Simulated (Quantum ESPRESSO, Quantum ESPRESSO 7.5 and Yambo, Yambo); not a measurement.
# WS2 (2H monolayer): G0W0 with Yambo, start to end

How does a plane-wave GW calculation on WS2 (2H monolayer) run from the first input to the gap?

Program: Quantum ESPRESSO 7.5 and Yambo 5.3.0. Level of theory: PBE and many-body steps on it, plane waves. Results are calculated unless marked as measured.

**Experimental background.**

- Gap 2.72 eV: quasiparticle gap from STS in WS2 area away from isolated Mo atoms; STS; 87 K; monolayer on graphite (“Microscopic basis for the band engineering of Mo1−xWxS2-based heterojunction”, 2015, pmc:4595798).

- Gap 2.14 eV: transport (quasiparticle) gap of monolayer from electron and hole threshold voltage difference; ionic liquid gated FET transport; 240 K; monolayer (exfoliated monolayer on SiO2/Si covered by DEME-TFSI ionic liquid) (“Mono- and Bilayer WS2 Light-Emitting Transistors”, 2014, arxiv:1403.7551).

- Gap 2.73 eV: single-particle (quasiparticle) direct gap at K; two-photon photoluminescence excitation; monolayer (mechanically exfoliated monolayer) (“Exciton Binding Energy of Monolayer WS2”, 2014, arxiv:1403.5108).

- Gap 1.968 eV: optical gap, neutral A exciton emission at K from PL; photoluminescence; monolayer (CVD-grown on Si/SiO2, flakes dispersed in ethanol for PL) on SiO2/Si (“Interface Kinetics Assisted Barrier Removal in Large Area 2D-WS2 Growth to Facilitate Mass Scale Device Production”, 2021, pmc:7829995).

- Gap 1.98 eV: optical gap, direct excitonic transition from PL (includes exciton binding); photoluminescence, 532 nm excitation; monolayer on graphene/SiO2 (“Deterministic direct growth of WS2 on CVD graphene arrays”, 2019, arxiv:1911.01101).

This is a selection; 30 further reports are not listed.

Report form: the programs' logs are mostly left out.

## 1. Starting point

The cell holds 3 atoms: 1 W and 2 S. Cell: a = 3.187 Å, b = 3.187 Å, c = 16.000 Å, α = 90.0°, β = 90.0°, γ = 120.0°. Vacuum lies along c.

The structure was relaxed with PBE. The runs that relaxed it are not among those shown. Spin-orbit coupling is left out unless a step names it.

## 2. Ground state

This step: Quantum ESPRESSO 7.5; DFT, PBE, plane waves, norm-conserving pseudopotentials.

The ground-state density comes first.

pw.in

```
&control
  calculation = 'scf'
  prefix = 'x'
  outdir = 'o'
  pseudo_dir = 'pseudo'
/
&system
  ibrav = 0
  nat = 3
  ntyp = 2
  ecutwfc = 62.0
  nbnd = 18
  force_symmorphic = .true.
/
&electrons
  conv_thr = 1e-10
  electron_maxstep = 80
  mixing_beta = 0.5
/
ATOMIC_SPECIES
  W 183.84 W.upf
  S 32.06 S.upf
CELL_PARAMETERS angstrom
  3.1869316859 0.0000000000 0.0000000000
  -1.5934658430 2.7599638001 0.0000000000
  0.0000000000 0.0000000000 16.0000000000
ATOMIC_POSITIONS crystal
  W 0.3333333333 0.6666666667 0.5000000000
  S 0.6666666667 0.3333333333 0.5982131477
  S 0.6666666667 0.3333333333 0.4017868523
K_POINTS automatic
  12 12 1 0 0 0
```

On the command line:

```sh
$ OMP_NUM_THREADS=1 mpirun -n 8 pw.x -nk 8 -in pw.in > pw.out
```

Run time: 12 s. Hardware: 8 MPI ranks of Arm Neoverse V1, shared host; peak memory 0.75 GiB; 93 s of CPU time.

Numbers from this step:

| Quantity | Value |
| --- | --- |
| total energy | -2667.1884 eV |
| gap | 1.811 eV |
| k of the valence top | 0.3333, 0.3333, 0 |
| k of the conduction bottom | 0.3333, 0.3333, 0 |
| least direct gap | 1.811 eV |

The gap is direct, at (0.333, 0.333, 0.000).

## 3. Empty states on the mesh, 6×6×1 mesh, 79 bands

The sums over transitions need many empty states on a uniform mesh; this step solves for them.

pw.in: that of step 2 with these lines changed.

```diff
@@ -1,3 +1,3 @@
 &control
-  calculation = 'scf'
+  calculation = 'nscf'
   prefix = 'x'
@@ -11,3 +11,3 @@
   ecutwfc = 62.0
-  nbnd = 18
+  nbnd = 79
   force_symmorphic = .true.
@@ -15,5 +15,6 @@
 &electrons
-  conv_thr = 1e-10
+  conv_thr = 1e-9
   electron_maxstep = 80
-  mixing_beta = 0.5
+  diago_full_acc = .true.
+  diago_thr_init = 5e-6
 /
@@ -31,2 +32,2 @@
 K_POINTS automatic
-  12 12 1 0 0 0
+  6 6 1 0 0 0
```

On the command line:

```sh
$ OMP_NUM_THREADS=1 mpirun -n 8 pw.x -nk 4 -in pw.in > pw.out
```

Wall time 6.9 s (8 MPI ranks); peak memory 0.61 GiB; 54 s of CPU time.

Numbers from this step:

```
gap                                                           : 1.811 eV
k of the valence top                                          : 0.3333, 0.3333, 0
k of the conduction bottom                                    : 0.3333, 0.3333, 0
least direct gap                                              : 1.811 eV
k points computed                                             : 7
lowest point of the top converged band, above the valence top : 32.10 eV
```

On this mesh the gap is 1.811 eV.

## 4. Conversion and set-up

This step: Yambo 5.3.0; conversion and set-up on PBE, plane waves, norm-conserving pseudopotentials.

The states are converted to the many-body program's format and the q mesh is built.

On the command line:

```sh
$ (cd o/x.save; p2y > p2y.log; mv SAVE ../..); yambo > setup.log
```

## 5. Screening and self-energy, 6×6×1 mesh, 79 bands, screening to 108.8 eV

Now the one-shot GW correction: screening in the RPA, then the self-energy of the levels asked for.

This step: G0W0 on PBE, plane waves, norm-conserving pseudopotentials.

gw1.in

```
HF_and_locXC
gw0
dyson
ppa
em1d
rim_cut
rim_w
RandQpts= 3000000
RandGvec= 100 RL
CUTGeo= "slab z"
RandGvecW= 9 RL
EXXRLvcs= 62 Ry
VXCRLvcs= 248 Ry
Chimod= "HARTREE"
% BndsRnXp
 1 | 79 |
%
NGsBlkXp= 8 Ry
% LongDrXp
 1 | 1 | 0 |
%
% GbndRnge
 1 | 79 |
%
DysSolver= "n"
ExtendOut
PPAPntXp= 27.21138 eV
% QPkrange
 7 | 7 | 12 | 15 |
 1 | 1 | 12 | 15 |
%
```

On the command line:

```sh
$ OMP_NUM_THREADS=2 mpirun -n 4 yambo -F gw1.in -J gw1 -C gw1 > gw1.log
```

This step gave:

- G0W0 gap on the points computed: 2.857 eV
- starting gap on the mesh: 1.811 eV
- k of the valence top: 0.3333, 0.3333, 0
- k of the conduction bottom: 0.3333, 0.3333, 0
- least direct G0W0 gap on the computed points: 2.857 eV
- Z at the valence top: 0.7547
- Z at the conduction bottom: 0.7537

The gap on the mesh goes from 1.81 eV to 2.86 eV, a correction of +1.05 eV.

Limits: finite bands, cutoff and mesh; no spin-orbit coupling. v1 is the top filled band, c1 the lowest empty one. The levels before and after the correction (eV, zero at the valence-band top of each column):

```csv
,conduction bottom,valence top
Kohn-Sham,1.81,0.00
G0W0,2.86,0.00
```

```csv
,level,energy (eV)
Kohn-Sham,(0.333 0.333 0) v2,-2.370
Kohn-Sham,(0.333 0.333 0) v1,0.000
Kohn-Sham,(0.333 0.333 0) c1,1.811
Kohn-Sham,(0.333 0.333 0) c2,3.334
G0W0,(0.333 0.333 0) v2,-2.950
G0W0,(0.333 0.333 0) v1,0.000
G0W0,(0.333 0.333 0) c1,2.857
G0W0,(0.333 0.333 0) c2,4.292
```

## 6. Where the time went

Times are wall times on the hardware named with each run, good to a factor of about two.

```csv
step,time,memory (GiB)
ground state,12 s,0.75
empty states on the mesh,6.9 s,0.61
```

## 7. Summary of results

- PBE gap: 1.81 eV, direct
- G0W0 gap on the mesh: 2.86 eV
- GW settings: 6×6×1 mesh, 79 bands, screening to 108.8 eV, Godby-Needs plasmon pole
- known limits: not at the basis limit; no spin-orbit coupling

What this shows: G0W0 moves the gap on the mesh from 1.81 eV to 2.86 eV (+1.05 eV), with Z of 0.75 and 0.75 at the edges. Only 2 of the mesh's irreducible points were corrected, so a valley elsewhere could overtake. The dearest step here is «screening and self-energy». Against experiment, by G0W0@PBE: the gap of 2.86 eV lies +0.14 eV from the measured 2.72 eV (electronic, 87 K, on graphite, 2015); the gap of 2.86 eV lies +0.72 eV from the measured 2.14 eV (transport, 240 K, 2014); the direct gap of 2.86 eV lies +0.13 eV from the measured 2.73 eV (electronic, 2014); the direct gap of 2.86 eV lies +0.89 eV from the measured 1.968 eV (exciton, on SiO2/Si, 2021); the direct gap of 2.86 eV lies +0.88 eV from the measured 1.98 eV (exciton, on graphene/SiO2, 2019). An exciton line or allowed optical edge lies below the quasiparticle gap by the binding energy; a forbidden edge can push the onset above it. The computed sheet is free-standing; a substrate or cover screens it further and lowers both gap and binding, while the exciton line moves little. The calculation has static nuclei and no excitons; a measured gap holds zero-point and thermal motion, which mostly lowers it. A miss this large is more than these effects usually give: the weak screening of a free sheet binds excitons tightly, and optical edges lie far under the quasiparticle gap. With atoms this heavy the missing spin-orbit coupling can matter too. Bands and cutoff are finite, so the gap is not at the basis limit. The miss can reach some tenths of an eV and take either sign; the mesh is an error of its own. In the G0W0 run levels were corrected at 2 k points alone, so a gap called «on the mesh» is the least over those, and an edge elsewhere would be missed.

[Paths, hosts, dates, memory and timing lines, banners, echoed tables and standing remarks are left out of the program output.]

[Logs are printed without paths, hosts, clocks, repeated set-up lines and the standing remarks that a program may print on its own settings, such as how far it seeks lower states.]

[Runs of the session that timed out or met a known fault of the program may be left out.]

[Hosts, paths, dates, database ids (printed as entryN), source tags and the programs' standing remarks are cut or masked in the printed files.]
